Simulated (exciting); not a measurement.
# Zr L₃-edge absorption of ZrO2, all-electron BSE

Wanted: the near-edge spectrum and the bound core excitons at the Zr L₃ edge of ZrO2.

Method: X-ray absorption, core-level Bethe-Salpeter equation, exchange and statically screened direct term, Tamm-Dancoff, all-electron LAPW+lo PBE, in exciting sodium.

## Step 1: Starting point

Symmetry: P4_2/nmc, No. 137, tetragonal system. Conventional cell: a = 3.596 Å, b = 3.596 Å, c = 5.177 Å, α = 90.00°, β = 90.00°, γ = 90.00°. Nearest to Zr lie 8 O at 2.08 to 2.37 Å. O has 4 Zr at 2.08 to 2.37 Å nearest. Farther neighbours and most contacts between anions are not listed.

Coordinates:

```cif
data_structure
_symmetry_space_group_name_H-M 'P 1'
_symmetry_Int_Tables_number 1
_cell_length_a 3.5961
_cell_length_b 3.5961
_cell_length_c 5.1770
_cell_angle_alpha 90.000
_cell_angle_beta 90.000
_cell_angle_gamma 90.000
_cell_volume 66.95
loop_
_atom_site_label
_atom_site_type_symbol
_atom_site_fract_x
_atom_site_fract_y
_atom_site_fract_z
_atom_site_occupancy
Zr1 Zr 0.50000 0.50000 0.50000 1
Zr2 Zr 0.00000 0.00000 0.00000 1
O3 O 0.50000 0.00000 0.79700 1
O4 O 0.50000 0.00000 0.29700 1
O5 O 0.00000 0.50000 0.70300 1
O6 O 0.00000 0.50000 0.20300 1
```

Differences between curves are given as r.m.s. difference over r.m.s. height.

## Step 2: The self-consistent potential

The species files are the program's own, with muffin-tin radii set in the input.

input.xml

```
<input>
  <title>ZrO2</title>
  <structure speciespath="." autormt="false" epslat="1.0e-5">
    <crystal>
      <basevect>6.7956441155 0.0000000000 0.0000000000</basevect>
      <basevect>0.0000000000 6.7956441155 0.0000000000</basevect>
      <basevect>0.0000000000 0.0000000000 9.7831121454</basevect>
    </crystal>
    <species speciesfile="Zr.xml" rmt="2.213">
      <atom coord="0.5000000000 0.5000000000 0.5000000000"/>
      <atom coord="0.0000000000 0.0000000000 0.0000000000"/>
    </species>
    <species speciesfile="O.xml" rmt="1.604">
      <atom coord="0.5000000000 0.0000000000 0.7970000000"/>
      <atom coord="0.5000000000 0.0000000000 0.2970000000"/>
      <atom coord="0.0000000000 0.5000000000 0.7030000000"/>
      <atom coord="0.0000000000 0.5000000000 0.2030000000"/>
    </species>
  </structure>
  <groundstate do="fromscratch" xctype="GGA_PBE" ngridk="4 4 3" rgkmax="7" gmaxvr="14" nempty="8" swidth="0.001" maxscl="100" epsengy="1e-5"/>
</input>
```

Run with:

```bash
> OMP_NUM_THREADS=1 mpirun -n 2 exciting
```

Numbers of over 12 decimals in the logs are rounded to 6 here.

Log:

```text
EXCITING SODIUM started
********************************************************************************
* Ground-state run starting from atomic densities                              *
********************************************************************************
+ Starting initialization                                                      +
[... lattice and species ...]
 Spin treatment                             :    spin-unpolarised
 Number of Bravais lattice symmetries       :      16
[...]
valence-band maximum at    4      0.2500  0.2500  0.0000
     conduction-band minimum at    1      0.0000  0.0000  0.0000
+ Self-consistent loop stopped                                                 +
 STATE.OUT is written
********************************************************************************
* Groundstate module stopped                                                   *
********************************************************************************
 Total time spent (seconds)                 :        87.01
| EXCITING SODIUM stopped                                                      =
[key lines of the parts left out:]
Total energy                               :     -7499.91890961
Fermi energy                               :         0.35527487
```

Run time: 88 s. Hardware: 2 MPI ranks of Arm Neoverse V2, shared host.

The mesh shows a gap of 4.03 eV. Core levels (Dirac, from the valence top):

| atom | level | energy (eV) |
| --- | --- | --- |
| Zr | 2s1/2 | -2461.4 |
| Zr | 2p1/2 | -2252.5 |
| Zr | 2p3/2 | -2166.6 |
| Zr | 3s1/2 | -397.5 |
| Zr | 3p1/2 | -319.8 |
| Zr | 3p3/2 | -306.1 |
| Zr | 3d3/2 | -169.1 |
| Zr | 3d5/2 | -166.6 |
| O | 1s1/2 | -503.6 |

## Step 3: A richer basis for the empty states

Each species file gets more local orbitals, built from u and its energy derivative at 0.15 Ha and u at 0.9 Ha.

input.xml is that of step 2.

SPECIES.xml, added lines

```
<lo l="L">  <!-- L = 0, 1, 2 -->
  <wf matchingOrder="0" trialEnergy="0.1500" searchE="false"/>
  <wf matchingOrder="1" trialEnergy="0.1500" searchE="false"/>
  <wf matchingOrder="0" trialEnergy="0.9000" searchE="false"/>
</lo>
```

Run with:

```bash
> OMP_NUM_THREADS=1 mpirun -n 2 exciting
```

Log:

```text
EXCITING SODIUM started
********************************************************************************
* Ground-state run starting from atomic densities                              *
********************************************************************************
+ Starting initialization                                                      +
[... lattice and species ...]
 Spin treatment                             :    spin-unpolarised
 Number of Bravais lattice symmetries       :      16
[...]
valence-band maximum at    4      0.2500  0.2500  0.0000
     conduction-band minimum at    1      0.0000  0.0000  0.0000
+ Self-consistent loop stopped                                                 +
 STATE.OUT is written
********************************************************************************
* Groundstate module stopped                                                   *
********************************************************************************
 Total time spent (seconds)                 :        90.82
| EXCITING SODIUM stopped                                                      =
[key lines of the parts left out:]
Total energy                               :     -7499.92061076
Fermi energy                               :         0.35581988
```

Run time: 92 s. Hardware: 2 MPI ranks.

Against the first ground state the total energy moves by -8 meV an atom and the gap by 0.00 eV.

## Step 4: Screening, kernels and BSE for Zr atom 1

The absorber has 4 O at 2.08 Å and 4 O at 2.37 Å (distorted cubic, site symmetry -4m2).

Changes to input.xml since step 3:

```diff
@@ -19,3 +19,19 @@
   </structure>
-  <groundstate do="fromscratch" xctype="GGA_PBE" ngridk="4 4 3" rgkmax="7" gmaxvr="14" nempty="8" swidth="0.001" maxscl="100" epsengy="1e-5"/>
+  <groundstate do="skip" xctype="GGA_PBE" ngridk="4 4 3" rgkmax="7" gmaxvr="14" nempty="8" swidth="0.001" maxscl="100" epsengy="1e-5"/>
+  <xs xstype="BSE" ngridk="4 4 2" ngridq="4 4 2" vkloff="0.097 0.273 0.493" rgkmax="7" nempty="39" gqmax="3" lmaxapwwf="5" lmaxemat="3" broad="0.02903" tevout="true">
+    <energywindow intv="79.328 80.945" points="439"/>
+    <screening screentype="full" nempty="60"/>
+    <BSE xas="true" xasspecies="1" xasatom="1" xasedge="L3" bsetype="singlet" nstlxas="1 35"/>
+    <qpointset>
+      <qpoint>0 0 0</qpoint>
+    </qpointset>
+    <plan>
+      <doonly task="xsgeneigvec"/>
+      <doonly task="writepmatxs"/>
+      <doonly task="scrgeneigvec"/>
+      <doonly task="scrwritepmat"/>
+      <doonly task="screen"/>
+      <doonly task="scrcoulint"/>
+    </plan>
+  </xs>
 </input>
```

input.xml for the exchange start (cutoff and plan only)

```
  gqmax="2"
  <plan>
    <doonly task="exccoulint"/>
  </plan>
```

input.xml for the last start (plan only)

```
  <plan>
    <doonly task="bse"/>
  </plan>
```

Run with:

```bash
> OMP_NUM_THREADS=1 mpirun -n 2 exciting
> OMP_NUM_THREADS=1 mpirun -n 2 exciting
> OMP_NUM_THREADS=2 exciting
```

Log:

```text
| EXCITING SODIUM started for task xsgeneigvec ( 301)                          =
One-shot GS runs for BSE calculations
One-shot GS runs for k+qmt/2 grids
Info(xsgeneigvec): Generating eigenvectors for Q-point      1
Info(xsgeneigvec): Generation of eigenvectors finished
| EXCITING SODIUM started for task writepmatxs ( 320)                          =
Info(writepmatxs): Momentum matrix elements finished
| EXCITING SODIUM started for task scrgeneigvec ( 401)                         =
One-shot GS runs for BSE calculations
One-shot GS runs for k+qmt/2 grids
[...]
Info(setup_bse_block): Setting up RR part of hamiltonian
Info(setup_bse_block): Singlet spin state
Info(bse): Diagonalizing RR Hamiltonian (TDA)
Info(bse): Invoking Lapack routine ZHEEVR
      4480 eigen solutions found in the interval:
         i1=       1 i2=    4480
Info(bse): Writing excition energies and oscillator strengths to text file.
Info(makespectrum_dist): Making spectrum using formula for coupling with time reversed AR basis.
Info(makespectrum_dist): Using formalism for vanishing momentum transfer.
Info(writederived): Writing quantities derived from the macroscopic dielectric function.
Info(bselauncher): Spectrum finished for iqmt=  1
Info(bselauncher): All done for BSE type singlet
```

Elapsed: 21 min, on 2 MPI ranks.

Wall time by task: xsgeneigvec 17 s, writepmatxs 10 s, scrgeneigvec 16 s, scrwritepmat 5.7 s, screen 4.9 min, scrcoulint 5.8 min, exccoulint 7.9 min, bse 83 s.

The Zr L₃ spectrum of Zr atom 1 (energy from the Kohn–Sham onset, core level to the lowest empty state found on the meshes used, 2170.64 eV; the ground-state mesh sets it, and the shifted mesh has its lowest transition 0.23 eV above it; Im ε scaled to the maximum of the singlet run; cut below the end of the band set):

```
E (eV)  isotropic  ε ⊥ c  ε ∥ c
  -9.0       0.02   0.02   0.03
  -8.5       0.03   0.03   0.03
  -8.0       0.03   0.03   0.04
  -7.5       0.04   0.04   0.04
  -7.0       0.05   0.05   0.05
  -6.5       0.07   0.07   0.07
  -6.0       0.09   0.09   0.09
  -5.5       0.12   0.12   0.13
  -5.0       0.18   0.18   0.19
  -4.5       0.30   0.29   0.31
  -4.0       0.53   0.52   0.55
  -3.5       0.79   0.79   0.80
  -3.0       0.72   0.73   0.72
  -2.5       0.63   0.61   0.66
  -2.0       0.79   0.74   0.88
  -1.5       1.00   0.97   1.06
  -1.0       0.81   0.85   0.73
  -0.5       0.51   0.55   0.43
   0.0       0.35   0.38   0.30
   0.5       0.27   0.28   0.24
   1.0       0.19   0.20   0.17
   1.5       0.14   0.14   0.13
   2.0       0.12   0.12   0.11
   2.5       0.11   0.11   0.10
   3.0       0.09   0.09   0.09
   3.5       0.08   0.08   0.08
   4.0       0.07   0.07   0.07
   4.5       0.06   0.06   0.06
   5.0       0.05   0.05   0.05
   5.5       0.05   0.05   0.05
   6.0       0.05   0.05   0.05
   6.5       0.05   0.05   0.05
   7.0       0.05   0.05   0.05
   7.5       0.04   0.05   0.04
   8.0       0.04   0.04   0.05
   8.5       0.05   0.05   0.05
   9.0       0.05   0.04   0.05
   9.5       0.04   0.04   0.05
  10.0       0.05   0.04   0.05
  10.5       0.05   0.04   0.06
  11.0       0.05   0.04   0.05
  11.5       0.05   0.05   0.05
  12.0       0.06   0.06   0.06
  12.5       0.07   0.07   0.07
  13.0       0.07   0.08   0.07
  13.5       0.07   0.08   0.07
  14.0       0.08   0.08   0.07
  14.5       0.08   0.09   0.08
  15.0       0.09   0.09   0.09
  15.5       0.08   0.08   0.08
  16.0       0.07   0.07   0.08
  16.5       0.07   0.07   0.07
  17.0       0.07   0.06   0.07
  17.5       0.06   0.06   0.07
  18.0       0.06   0.06   0.07
  18.5       0.06   0.06   0.07
  19.0       0.06   0.06   0.07
  19.5       0.07   0.06   0.07
  20.0       0.07   0.06   0.07
  20.5       0.06   0.06   0.06
  21.0       0.05   0.05   0.05
  21.5       0.05   0.05   0.05
  22.0       0.05   0.05   0.05
  22.5       0.05   0.04   0.05
  23.0       0.05   0.04   0.05
```

Maxima (height): -3.4 eV (0.81), -1.5 eV (1.00) and 15.0 eV (0.09).

The Hamiltonian has 4480 rows. The lowest groups of eigenvalues and the brightest ones, on the scale above (the program counts from the shifted mesh's onset, 0.23 eV higher). Core spinors bring spin-forbidden partners, so dark means forbidden by spin or by symmetry, and the shifted mesh splits states that symmetry would keep together:

| energy (eV) | states within 10 meV | relative strength |
| --- | --- | --- |
| -3.462 | 2 | 0.60 |
| -3.445 | 2 | 0.24 |
| -3.383 | 2 | 0.53 |
| -3.367 | 2 | 0.16 |
| -1.551 | 3 | 1.00 |
| -1.541 | 3 | 0.19 |
| -1.524 | 2 | 0.27 |
| -1.155 | 2 | 0.47 |

## Step 5: Independent particles

Changes to input.xml since step 4:

```diff
@@ -23,3 +23,3 @@
     <screening screentype="full" nempty="60"/>
-    <BSE xas="true" xasspecies="1" xasatom="1" xasedge="L3" bsetype="singlet" nstlxas="1 35"/>
+    <BSE xas="true" xasspecies="1" xasatom="1" xasedge="L3" bsetype="IP" nstlxas="1 35"/>
     <qpointset>
@@ -28,8 +28,3 @@
     <plan>
-      <doonly task="xsgeneigvec"/>
-      <doonly task="writepmatxs"/>
-      <doonly task="scrgeneigvec"/>
-      <doonly task="scrwritepmat"/>
-      <doonly task="screen"/>
-      <doonly task="scrcoulint"/>
+      <doonly task="bse"/>
     </plan>
```

Run with:

```bash
> OMP_NUM_THREADS=2 exciting
```

Log:

```text
| EXCITING SODIUM started for task bse ( 445)                                  =
Info(bselauncher): Init time:    0.744643
Info(bselauncher): Setting up and diagonalizing BSE Hamiltonian.
Info(bselauncher): Using momentum transfer vectors from list :   1 to  1
Info(bselauncher): Distributing qmt-points over   1 processes.
Info(bselauncher): BSE type: IP
Info(bselauncher): Momentum transfer list index: iqmt=  1
Info(bselauncher): Momentum transfer: vqmtl=   0.000   0.000   0.000
Info(bse): Inspecting occupations...
Info(setranges_modxs): Number of non-reduced k-points:       32
[...]
highest unoccupied state:  59
  Opening gap with a scissor of:      0.000/H      0.000/eV
Info(select_transitions): Number of participating transitions:    4480
Info(bse): Selecting transitions...
Info(bse):bsegap (eV):  2170.866451
Info(bse): IP requested, nothing much to do
Info(bse): Writing excition energies and oscillator strengths to text file.
Info(makespectrum_dist): Making spectrum using formula for coupling with time reversed AR basis.
Info(makespectrum_dist): Using formalism for vanishing momentum transfer.
Info(writederived): Writing quantities derived from the macroscopic dielectric function.
Info(bselauncher): Spectrum finished for iqmt=  1
Info(bselauncher): All done for BSE type IP
```

It took 1.5 s on 2 threads.

Maxima (height): 1.0 eV (0.62), 4.0 eV (0.60), 16.5 eV (0.12) and 20.9 eV (0.11). Against the singlet run the r.m.s. difference is 108 %. Moving the earlier curve by +4.8 eV leaves 33 %. The highest maximum lies at 1.0 eV (0.62), against -1.5 eV (1.00).

## Step 6: Exchange alone

Changes to input.xml since step 5:

```diff
@@ -23,3 +23,3 @@
     <screening screentype="full" nempty="60"/>
-    <BSE xas="true" xasspecies="1" xasatom="1" xasedge="L3" bsetype="IP" nstlxas="1 35"/>
+    <BSE xas="true" xasspecies="1" xasatom="1" xasedge="L3" bsetype="RPA" nstlxas="1 35"/>
     <qpointset>
```

Run with:

```bash
> OMP_NUM_THREADS=2 exciting
```

Log:

```text
| EXCITING SODIUM started for task bse ( 445)                                  =
Info(bselauncher): Init time:    0.741384
Info(bselauncher): Setting up and diagonalizing BSE Hamiltonian.
Info(bselauncher): Using momentum transfer vectors from list :   1 to  1
Info(bselauncher): Distributing qmt-points over   1 processes.
Info(bselauncher): BSE type: RPA
Info(bselauncher): Momentum transfer list index: iqmt=  1
Info(bselauncher): Momentum transfer: vqmtl=   0.000   0.000   0.000
Info(bse): Inspecting occupations...
Info(setranges_modxs): Number of non-reduced k-points:       32
[...]
Info(setup_bse_block): Setting up RR part of hamiltonian
Info(setup_bse_block): Using RPA approximation
Info(bse): Diagonalizing RR Hamiltonian (TDA)
Info(bse): Invoking Lapack routine ZHEEVR
      4480 eigen solutions found in the interval:
         i1=       1 i2=    4480
Info(bse): Writing excition energies and oscillator strengths to text file.
Info(makespectrum_dist): Making spectrum using formula for coupling with time reversed AR basis.
Info(makespectrum_dist): Using formalism for vanishing momentum transfer.
Info(writederived): Writing quantities derived from the macroscopic dielectric function.
Info(bselauncher): Spectrum finished for iqmt=  1
Info(bselauncher): All done for BSE type RPA
```

The job ended after 82 s (2 threads).

Maxima (height): 1.0 eV (0.62), 4.0 eV (0.60), 16.5 eV (0.12) and 20.9 eV (0.11). The spectrum is that of the independent-particle run within 1 %.

## Step 7: Broadening

Changed against the first singlet run: half width (eV) from 0.79 to 0.2.

Changes to input.xml since step 6:

```diff
@@ -20,6 +20,6 @@
   <groundstate do="skip" xctype="GGA_PBE" ngridk="4 4 3" rgkmax="7" gmaxvr="14" nempty="8" swidth="0.001" maxscl="100" epsengy="1e-5"/>
-  <xs xstype="BSE" ngridk="4 4 2" ngridq="4 4 2" vkloff="0.097 0.273 0.493" rgkmax="7" nempty="39" gqmax="3" lmaxapwwf="5" lmaxemat="3" broad="0.02903" tevout="true">
-    <energywindow intv="79.328 80.945" points="439"/>
+  <xs xstype="BSE" ngridk="4 4 2" ngridq="4 4 2" vkloff="0.097 0.273 0.493" rgkmax="7" nempty="39" gqmax="3" lmaxapwwf="5" lmaxemat="3" broad="0.00735" tevout="true">
+    <energywindow intv="79.328 80.945" points="659"/>
     <screening screentype="full" nempty="60"/>
-    <BSE xas="true" xasspecies="1" xasatom="1" xasedge="L3" bsetype="RPA" nstlxas="1 35"/>
+    <BSE xas="true" xasspecies="1" xasatom="1" xasedge="L3" bsetype="singlet" nstlxas="1 35"/>
     <qpointset>
```

Run with:

```bash
> OMP_NUM_THREADS=2 exciting
```

Log:

```text
| EXCITING SODIUM started for task bse ( 445)                                  =
Info(bselauncher): Init time:    0.743367
Info(bselauncher): Setting up and diagonalizing BSE Hamiltonian.
Info(bselauncher): Using momentum transfer vectors from list :   1 to  1
Info(bselauncher): Distributing qmt-points over   1 processes.
Info(bselauncher): BSE type: singlet
Info(bselauncher): Momentum transfer list index: iqmt=  1
Info(bselauncher): Momentum transfer: vqmtl=   0.000   0.000   0.000
Info(bse): Inspecting occupations...
[...]
Info(setup_bse_block): Setting up RR part of hamiltonian
Info(setup_bse_block): Singlet spin state
Info(bse): Diagonalizing RR Hamiltonian (TDA)
Info(bse): Invoking Lapack routine ZHEEVR
      4480 eigen solutions found in the interval:
         i1=       1 i2=    4480
Info(bse): Writing excition energies and oscillator strengths to text file.
Info(makespectrum_dist): Making spectrum using formula for coupling with time reversed AR basis.
Info(makespectrum_dist): Using formalism for vanishing momentum transfer.
Info(writederived): Writing quantities derived from the macroscopic dielectric function.
Info(bselauncher): Spectrum finished for iqmt=  1
Info(bselauncher): All done for BSE type singlet
```

The job ended after 84 s (2 threads).

The spectrum differs from the singlet run by 88 % r.m.s. The highest maximum lies at -1.5 eV (2.81), against -1.5 eV (1.00). Only the width of each line changes; the area stays. A table step wider than the lines misses their tops.

```csv
E (eV),first run,this run
-9.0,0.02,0.01
-8.0,0.03,0.01
-7.0,0.05,0.01
-6.0,0.09,0.02
-5.0,0.18,0.05
-4.0,0.53,0.31
-3.0,0.72,0.56
-2.0,0.79,0.52
-1.0,0.81,1.06
0.0,0.35,0.25
1.0,0.19,0.09
2.0,0.12,0.06
3.0,0.09,0.08
4.0,0.07,0.05
5.0,0.05,0.03
6.0,0.05,0.04
7.0,0.05,0.04
8.0,0.04,0.02
9.0,0.05,0.03
10.0,0.05,0.04
11.0,0.05,0.03
12.0,0.06,0.05
13.0,0.07,0.08
14.0,0.08,0.09
15.0,0.09,0.12
16.0,0.07,0.07
17.0,0.07,0.07
18.0,0.06,0.05
19.0,0.06,0.06
20.0,0.07,0.08
21.0,0.05,0.06
22.0,0.05,0.05
23.0,0.05,0.05
```

(Continued in part 2 of 2.)

[Banner, clock and machine lines of the logs are left out without a mark of their own.]

[Logs are printed without paths, hosts, clocks, repeated set-up lines and the standing remarks that a program may print on its own settings, such as how far it seeks lower states.]

[Hosts, paths, dates, database ids (printed as entryN), source tags and the programs' standing remarks are cut or masked in the printed files.]
